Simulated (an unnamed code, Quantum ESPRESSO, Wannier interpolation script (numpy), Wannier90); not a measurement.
# Do two codes agree on the Hall response of MnPt3?, part 2 of 2

The same cell of MnPt3 goes through two programs. Which numbers are robust?

unnamed code, and Quantum ESPRESSO with Wannier90; PBE, plane waves, spinors with spin–orbit coupling; Wannier interpolation.

So far. Step 4 (Berry-phase sums): On the meshes from coarse to fine the Hall conductivity along the spin axis at 300 K reads -1056, -1119 and -1124 S/cm. The last step changes it by under 1 %, so at the Fermi energy the sum has settled for this model. Step 5 (Self-consistent run, Quantum ESPRESSO): The run ends ferromagnetic, in the typed pattern.

## Step 6: States on the Wannier mesh

Level of this step: PBE plane-wave DFT on spinors with spin-orbit coupling, PseudoDojo norm-conserving fully relativistic potentials (Quantum ESPRESSO).

This interface needs every point of a uniform mesh, without symmetry, and many empty states for the outer window.

nscf.in

```
&control
  calculation = 'nscf', prefix = 'w', outdir = './tmp', pseudo_dir = './pseudo', verbosity = 'low'
/
&system
  ibrav = 0, nat = 4, ntyp = 2
  ecutwfc = 82
  occupations = 'smearing', smearing = 'fd', degauss = 0.003675
  nbnd = 178
  noncolin = .true., lspinorb = .true.
  starting_magnetization(1) = 0.350, angle1(1) = 90.0000, angle2(1) = 45.0000
  nosym = .true., noinv = .true.
/
&electrons
  conv_thr = 1e-09, mixing_beta = 0.4, mixing_mode = 'plain', electron_maxstep = 100, diago_full_acc = .true.
/
CELL_PARAMETERS angstrom
 3.90000000 0.00000000 0.00000000
 0.00000000 3.90000000 0.00000000
 0.00000000 0.00000000 3.90000000
ATOMIC_SPECIES
 Mn 1.0 Mn.upf
 Pt 1.0 Pt.upf
ATOMIC_POSITIONS crystal
 Mn 0.00000000 0.00000000 0.00000000
 Pt 0.00000000 0.50000000 0.50000000
 Pt 0.50000000 0.00000000 0.50000000
 Pt 0.50000000 0.50000000 0.00000000
K_POINTS crystal
64
 0.0000000000 0.0000000000 0.0000000000 0.01562500
 0.0000000000 0.0000000000 0.2500000000 0.01562500
 0.0000000000 0.0000000000 0.5000000000 0.01562500
 ... (the rest of the uniform mesh)
```

The run is started by

```sh
$ OMP_NUM_THREADS=1 mpirun -n 8 pw.x -nk 8 -in nscf.in > nscf.out
```

What it wrote:

```text
[excerpt: banner, timings and solver notes left out]
[banner, memory and clock lines left out]
     bravais-lattice index     =            0
     lattice parameter (alat)  =       7.3699  a.u.
     unit-cell volume          =     400.3045 (a.u.)^3
     number of atoms/cell      =            4
     number of atomic types    =            2
     number of electrons       =        69.00
     number of Kohn-Sham states=          178
     kinetic-energy cutoff     =      82.0000  Ry
     charge density cutoff     =     328.0000  Ry
[...]
56.4140  56.4827  56.6585  56.6615  58.0786  58.0928  58.3888  58.4370
    58.6092  58.6125  59.0644  59.6958  59.7088  59.9116  60.0227  60.1179
    61.4459  61.6183  61.6713  62.0443  62.1463  62.3266  63.2862  63.4486
    63.6935  63.8249  64.3083  64.3574  64.8750  65.0186  65.2179  65.4450
    65.9656  66.4499
     the Fermi energy is    21.5369 ev
     (compare with:    21.7131 eV, computed in scf)
     XML data file, pseudopotentials, collected wavefunctions
```

## Step 7: The interface to Wannier90

Overlaps between neighbouring points give spreads and the position operator; the spin matrices serve the spin current.

pw2wan.in

```
&inputpp
  outdir = './tmp', prefix = 'w', seedname = 'w'
  write_mmn = .true., write_amn = .true., write_spn = .true., spn_formatted = .true.
/
```

The run is started by

```sh
$ OMP_NUM_THREADS=1 mpirun -n 8 pw2wannier90.x -in pw2wan.in > pw2wannier90.out
```

What it wrote:

```text
[excerpt: banner, timings and solver notes left out]
[banner, memory and clock lines left out]
     Reading nscf_save data
     ./tmp/w.save/
     IMPORTANT: XC functional enforced from input :
     Exchange-correlation= PBE
                           (   1   4   3   4   0   0   0)
     Any further DFT definition will be discarded
     Please, verify this is what you really want
     Reading collected, re-writing distributed wavefunctions
      Spin CASE ( non-collinear )
  Wannier mode is: standalone
  -----------------
  *** Reading nnkp
  -----------------
[...]
0.000000    0.000000    0.000000  1  1  1    1.000000
[... cut ...]
  *** Compute  A projections
  Number of local k points =       64
  AMN calculated
  ---------------
  *** Compute  M
  ---------------
  Number of local k points =       64
  MMN calculated
  ------------------
  *** Compute  Spin
  ------------------
  Number of local k points =       64
  SPIN calculated
  *** Orbital terms are not computed
  *** SHC terms are not computed
  ----------------
  *** Write bands
  ----------------
  *** Plot info is not printed
  *** Parity info is not printed
  ------------
  *** Stop pp
  ------------
     Internal routines:
     Internal routines:
```

## Step 8: Wannier90

The subspace is chosen for smoothness across the zone with the frozen states kept; with no localisation steps the functions are the projections of the trial orbitals on that subspace.

w.win

```
num_wann = 72
num_bands = 146
exclude_bands = 1-32
dis_win_max = 64.56
dis_froz_max = 24.71
dis_num_iter = 40
dis_conv_tol = 1e-7
dis_mix_ratio = 0.8
num_iter = 0
conv_tol = 1e-6
conv_window = 4
num_print_cycles = 50
guiding_centres = true
spinors = true
spn_formatted = true
write_u_matrices = true
begin projections
f=0.000000,0.000000,0.000000:s;p;d
f=0.000000,0.500000,0.500000:s;p;d
f=0.500000,0.000000,0.500000:s;p;d
f=0.500000,0.500000,0.000000:s;p;d
end projections
begin unit_cell_cart
ang
 3.90000000 0.00000000 0.00000000
 0.00000000 3.90000000 0.00000000
 0.00000000 0.00000000 3.90000000
end unit_cell_cart
begin atoms_frac
Mn 0.00000000 0.00000000 0.00000000
Pt 0.00000000 0.50000000 0.50000000
Pt 0.50000000 0.00000000 0.50000000
Pt 0.50000000 0.50000000 0.00000000
end atoms_frac
mp_grid = 4 4 4
begin kpoints
 0.0000000000 0.0000000000 0.0000000000
 0.0000000000 0.0000000000 0.2500000000
 0.0000000000 0.0000000000 0.5000000000
 ... (the rest of the uniform mesh)
end kpoints
```

The run is started by

```sh
$ OMP_NUM_THREADS=1 mpirun -n 8 wannier90.x w > wannier90.out
```

What it wrote:

```text
[excerpt: banners, tables of k-points and intermediate centres left out]
                                    SYSTEM
                                    ------
                              Lattice Vectors (Ang)
                    a_1     3.900000   0.000000   0.000000
                    a_2     0.000000   3.900000   0.000000
                    a_3     0.000000   0.000000   3.900000
                   Unit Cell Volume:      59.31900  (Ang^3)
                        Reciprocal-Space Vectors (Ang^-1)
                    b_1     1.611073   0.000000   0.000000
[...]
 All done: wannier90 exiting
```

Wannier90's subspace iteration was stopped at its cap, which is common practice; the check of the interpolation is the first test of the model.

Numbers from this step:

* gauge-invariant spread: 53.59 Å²
* diagonal spread: 7.25e-4 Å²
* off-diagonal spread: 39.82 Å²
* total spread: 93.42 Å²

Interpolated by postw90 (geninterp) along a path through the zone, the model misses the run's bands near the Fermi energy by 4.1 meV r.m.s. (24 meV at most).

## Step 9: Berry-phase sums

The same sums are made on Wannier90's model.

A script takes Wannier90's subspace and gauge as they are, with no iterations of its own, and reads the exact spin matrices. Pairs of states closer than 0.02 eV are damped in the spin and orbital sums (the key broadening serves the optics alone). Meshes are rounded to multiples of the Wannier mesh, and the results are averaged over the point group, which imposes its zeros and equalities. The key l_leaves_out drops the listed p shells from the orbital operator. Vectors are given as (σ_yz, σ_zx, σ_xy). The axis is that of the majority spin, which the programs print as a positive magnetization (up less down electrons); the magnetic moment of electrons points against their spin, so papers that count along it give the other sign.

berry.in

```
seed = w
model = wannier90
reduce_mesh = true
fermi_energy = 21.71310
temperature = 300
threads = 8
electrons = 37
moments = 2.668 2.668 0.000  0.079 0.081 -0.000  0.081 0.079 -0.000  0.081 0.081 0.000
meshes = 16 16 16  36 36 36  52 52 52
outer_window = 11.66 64.56
frozen_window = 11.66 24.71
l_leaves_out = 2 5 8 11  # p shells of the metals
broadening = 0.2
plane = -0.5 -0.0 -0.5  1 0 0  0 0 1
plane_points = 61
node_window = 0.2
node_mesh = 10
```

The run is started by

```sh
$ python berry.py berry.in
```

What it wrote:

```text
Wannier interpolation of Berry-phase quantities

 bands 146, functions 72, k-points 64 (4 4 4), neighbours 6
 states in the outer window: 134 to 145; frozen: 44 to 48
 subspace: Omega_I = 53.5914 A^2 [...]; least singular value of the projections 1.43e-01; [...]; share on the trial orbitals 0.9921
 total spread 93.4170 A^2
   n      centre (A)                     spread (A^2)
   1    0.0000    0.0000    0.0000     1.7264
   2    0.0000    0.0000    0.0000     1.7264
   3    0.0000    0.0000    0.0000     1.7915
   4    0.0000    0.0000    0.0000     1.7915
   5    0.0000    0.0000    0.0000     1.7915
   6    0.0000    0.0000    0.0000     1.7915
[...]
sums are averaged over 8 operations of the point group (4 with time reversal)
 Fermi level of the model for 37 electrons at 300 K: 21.6792 eV (-34 meV from the typed one)
 model ready after 29 s

 anomalous Hall conductivity at the Fermi level (S/cm)
   mesh            T = 0: yz          zx          xy    |  T: yz          zx          xy       seconds   points summed
   16   16   16       -644.7      -644.7         0.0  |      -727.1      -727.1         0.0      17.1      4096
   36   36   36       -819.4      -819.4         0.0  |      -770.5      -770.5         0.0      33.7      8000
   52   52   52       -756.5      -756.5         0.0  |      -778.7      -778.7         0.0      89.9     21952
 mesh 16 16 16: spin Hall z:xy x:yz y:zx      91.6     527.6     276.4; orbital    1669.6    1759.9    1613.6; Nernst   0.080   0.080   0.000
 mesh 36 36 36: spin Hall z:xy x:yz y:zx      95.8     525.7     267.4; orbital    1698.3    1782.2    1692.0; Nernst  -2.062  -2.062   0.000
 mesh 52 52 52: spin Hall z:xy x:yz y:zx     102.7     517.8     271.1; orbital    1675.7    1758.4    1650.8; Nernst  -1.422  -1.422   0.000
 largest part removed by the averaging on the shifted mesh 16 16 16 (noise of model and mesh): ahc 127, shc 122, ohc 43

 at the Fermi level, T = 300 K: states below 36.998, density of states 3.341 /eV a cell
 anomalous Nernst conductivity yz zx xy (A/(m K)):    -1.422    -1.422     0.000
 plasma energies xx yy zz (eV):    5.160    5.160    5.149
 spin moment of the model (muB):    2.960    2.960    0.000
 orbital moment about the atoms (muB):   0.0305   0.0305   0.0000
 spin Hall conductivity ((hbar/e) S/cm); rows current, columns field
   x         0.0        0.0     -132.0
             0.0        0.0      517.8
           521.4     -271.1        0.0
   y         0.0        0.0     -517.8
             0.0        0.0      132.0
           271.1     -521.4        0.0
   z       142.0      102.7        0.0
          -102.7     -142.0        0.0
             0.0        0.0        0.0
 orbital (atom-centred) Hall conductivity ((hbar/e) S/cm); rows current, columns field
   x         0.0        0.0       90.9
             0.0        0.0     1758.4
           161.3    -1650.8        0.0
   y         0.0        0.0    -1758.4
             0.0        0.0      -90.9
          1650.8     -161.3        0.0
   z       -15.9     1675.7        0.0
         -1675.7       15.9        0.0
             0.0        0.0        0.0
[...]
curvature map on 61 x 61 points: largest |Omega| x y z (A^2)      694.5     1942.0      410.3

 touching points of neighbouring bands within 0.2 eV: 29 found (58 s; the search isn't exhaustive)
    k (fractional)              lower band  E-EF (eV)  Chern number
  -0.3103  -0.2795   0.5000       38       0.041 line or unresolved
  -0.4898  -0.4959   0.4137       37       0.030 line or unresolved
  -0.4748  -0.4748   0.5000       38       0.051       -1
   0.4310   0.4310  -0.4820       38       0.178       -1
   0.3103   0.2795   0.5000       38       0.041 line or unresolved
  -0.2800   0.2800   0.4307       37       0.019 line or unresolved
   0.2800  -0.2800   0.4307       37       0.019 line or unresolved
  -0.2384   0.2384  -0.3890       37       0.048 line or unresolved
   0.2384  -0.2384  -0.3890       37       0.048 line or unresolved
   0.0541  -0.0541  -0.0916       32      -0.087 line or unresolved
  -0.0541   0.0541  -0.0916       32      -0.087 line or unresolved
   0.4528  -0.4528  -0.4630       37       0.091 line or unresolved
  -0.4528   0.4528  -0.4630       37       0.091 line or unresolved
   0.0811   0.2246   0.0000       35      -0.140       +1
   0.2246   0.0811   0.0000       35      -0.140       +1
  -0.0963  -0.0963   0.0000       32      -0.138 line or unresolved
  -0.1891   0.0125   0.0000       34      -0.020       -1
   0.0125  -0.1891   0.0000       34      -0.020       -1
  -0.0366   0.0366  -0.2467       35      -0.166 line or unresolved
   0.0004  -0.0004   0.2152       36      -0.060 line or unresolved
   0.0328   0.0666  -0.0851       32      -0.008 line or unresolved
   0.0666   0.0328  -0.0851       32      -0.008 line or unresolved
  -0.0021   0.2261   0.0000       36      -0.097       +1
   0.2261  -0.0021   0.0000       36      -0.097       +1
   0.0327  -0.0327   0.2403       35      -0.147 line or unresolved
   0.4844  -0.1715  -0.0909       38      -0.043 line or unresolved
  -0.1715   0.4844  -0.0909       38      -0.043 line or unresolved
   0.4981  -0.4981   0.4760       38       0.017 line or unresolved
  -0.4981   0.4981   0.4760       38       0.017 line or unresolved

 done after 270 s
```

Run time: 4.5 min. Hardware: 8 threads; peak memory 0.99 GiB; 23 min of CPU time.

Counting electrons on the dense mesh moves the Fermi energy by -34 meV from the typed one; the mesh and smearing of the self-consistent run and the miss of the model all enter. All sums of the script use the moved value.

The model follows the run's bands within 1.5 eV of the Fermi energy to 4.1 meV r.m.s. and 24 meV at worst, inside the 50 and 400 meV that were set as limits.

On the meshes from coarse to fine the Hall conductivity along the spin axis at 300 K reads -1028, -1090 and -1101 S/cm. The last step changes it by about 1 %, so at the Fermi energy the sum has settled for this model.

## Step 10: The two chains compared

Potentials: norm-conserving in the unnamed code, norm-conserving in Quantum ESPRESSO (the same PseudoDojo files). Cutoffs 1040 and 1115.7 eV, self-consistent meshes 6×6×6 and 6×6×6, smearing 0.05 and 0.05 eV.

```
                                              quantity   unnamed  Quantum ESPRESSO
          Hall conductivity along the spin axis (S/cm)     -1124             -1101
miss along the path near the Fermi energy, r.m.s. (eV)  0.005450            0.0041
```

The runs together, line yz. Anomalous Hall conductivity, yz against shift of the Fermi energy, zero at the neutral filling:

```
shift of the Fermi energy (eV)  unnamed (S/cm)  Quantum ESPRESSO (S/cm)
                         -1.50            488                      487
                         -1.40            437                      437
                         -1.35            404                      386
                         -1.25            183                      224
                         -1.20           37.5                     14.4
                         -1.10           -278                     -336
                         -1.00           -311                     -237
                         -0.95           -328                     -270
                         -0.85           -588                     -566
                         -0.75           -939                     -894
                         -0.70           -887                     -813
                         -0.60           -690                     -672
                         -0.55           -722                     -718
                         -0.45          -1080                    -1077
                         -0.35          -1294                    -1296
                         -0.30          -1418                    -1391
                         -0.20          -1283                    -1261
                         -0.10          -1048                    -1025
                         -0.05           -912                     -887
                          0.00           -795                     -779
                          0.05           -682                     -692
                          0.10           -538                     -574
                          0.20           -514                     -528
                          0.30           -565                     -547
                          0.35           -537                     -517
                          0.45           -387                     -392
                          0.55           -245                     -243
                          0.60           -215                     -216
                          0.70           -203                     -201
                          0.75           -238                     -236
                          0.85           -278                     -283
                          0.95           -263                     -261
                          1.00           -229                     -227
                          1.10           -191                     -190
                          1.20           -183                     -178
                          1.25           -146                     -136
                          1.35           -2.3                    -18.7
                          1.40             11                    -20.9
                          1.50            102                      113
```

## Step 11: By hand

The volume an atom is 14.83 Å³, and its cube root, d = 2.46 Å, serves as a length scale. One conductance quantum over that length gives (e²/h)/d = 3.874×10⁻⁵ S / 2.46×10⁻⁸ cm = 1575 S/cm. The computed -1101 S/cm is -0.70 of that. For a sample with a resistivity of 50 μΩ cm (σ = 2×10⁴ S/cm, a value assumed for the example) the Hall angle would be -1101/20000 = -5.5 %.

## Step 12: Outcome

```yaml
hall_conductivity_along_the_spin_axis_dft: -1124 S/cm
hall_conductivity_along_the_spin_axis_quantum_espresso: -1101 S/cm
```

What this shows: The Hall conductivities, -1124 and -1101, differ by 2.0 % of the larger. A shift of the Fermi energy by ±0.1 eV moves the largest component of the unnamed-code model between -1048 and -538 S/cm, so doping, disorder or another functional can change it much. Leaving out the off-diagonal position elements (the tight-binding limit) moves the Hall vector by 0.059 %. Over the scan the two curves (yz) lie furthest apart at a shift of -1.15 eV (-159 against -256), which is 6.8 % of the larger curve's peak. Both models are summed by one script on like meshes, so this tests the states and the Wannier functions, not the sum. The spin operators differ too: projected for the unnamed code, exact for Quantum ESPRESSO. postw90, at 0 K, on coarse meshes and at the typed Fermi energy (+34 meV from the one used above), gives a Hall vector of (-906, -906, 0) S/cm on 16×16×16; sums at 0 K on such meshes scatter, so these are rough checks. The self-consistent runs give net moments of 4.13 and 4.13 μB a cell. No headline spin Hall value is taken, since the listed components don't have their spin along these moments. Only the intrinsic part is computed; wherever there are carriers, scattering adds side-jump and skew parts of either sign. The typed magnetic state was kept; it was not shown to be the lowest, and a real sample may order otherwise.

[Logs and program files are shortened in this print: banners, set-up blocks, solver, clock and traceback lines can be left out without a mark of their own.]

[Logs are printed without paths, hosts, clocks, repeated set-up lines and the standing remarks that a program may print on its own settings, such as how far it seeks lower states.]

[Hosts, paths, dates, database ids (printed as entryN), source tags and the programs' standing remarks are cut or masked in the printed files.]

[Where a cell is said to come from a database of computed structures, the database is the Materials Project.]

[Lattice constants of own cells that a recipe calls measured were typed without a cited source.]

[This study's Quantum ESPRESSO runs used version 7.5.]
